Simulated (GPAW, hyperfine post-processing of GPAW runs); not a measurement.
# Reading the 1H spectrum of MnHO2

Calculated values: DFT, revPBE+U, plane-wave PAW, GPAW setups, collinear spin, scalar-relativistic (GPAW), contact and point-dipole shifts scaled to 320 K with Θ = 0 K (a pure Curie law); spin-only moments, above the ordering temperature.

```xyz
8
Lattice="0.0000 -5.7763 0.0000 -2.8297 1.4441 0.0000 1.4313 0.0000 -4.5314" Properties=species:S:1:pos:R:3 pbc="T T T"
Mn   -2.6762   -1.4441   -0.0868
Mn   -2.6762   -4.3322   -0.0868
O    -1.8458   -0.0002   -1.0862
O    -1.8458   -2.8883   -1.0862
O     0.7714   -1.4439   -3.5368
O     0.7714   -4.3321   -3.5368
H    -1.9440    0.0000   -2.4726
H    -1.9440   -2.8881   -2.4726
```

1H MAS at 2.35 T (100.1 MHz), 30 kHz, 320 K; contact and dipolar shift alone, no orbital or quadrupolar part; lines under 1.5 % of the strongest are left out. NMR lines, with heights relative to the strongest:

| position (ppm) | intensity |
| --- | --- |
| -842.5 | 4.0 |
| -542.7 | 14 |
| -242.8 | 47 |
| 57.0 | 100 |
| 356.8 | 89 |
| 656.7 | 62 |
| 956.5 | 27 |
| 1256.3 | 33 |
| 1556.1 | 37 |
| 1856.0 | 36 |
| 2155.8 | 26 |
| 2455.6 | 29 |
| 2755.5 | 20 |
| 3055.3 | 32 |
| 3355.1 | 30 |
| 3654.9 | 22 |
| 3954.8 | 12 |
| 4254.6 | 5.5 |
| 4554.4 | 2.1 |

Q: Find the isotropic shifts among the lines and assign them to the H sites.

Sidebands are spaced by 300 ppm (the spinning rate over the resonance of 100.1 MHz). An isotropic line need not be the tallest: it is the area-weighted centre of its own family of sidebands, and the one that stays put when the rate is changed. Isotropic shifts: 1256 ppm for atom 7 and the 1 atom equivalent to it (6 Mn through links of 119 to 124° (6)), reduced anisotropy 2909 ppm.

Measured cost: 91 s on 4 MPI ranks of Arm Neoverse V1, shared host (GPAW, SCF, revPBE+U, spin-polarised, MnHO2, 8 atoms, k-mesh 4×7×4, cutoff 500 eV).

[Logs are printed without paths, hosts, clocks, repeated set-up lines and the standing remarks that a program may print on its own settings, such as how far it seeks lower states.]

[Hosts, paths, dates, database ids (printed as entryN), source tags and the programs' standing remarks are cut or masked in the printed files.]
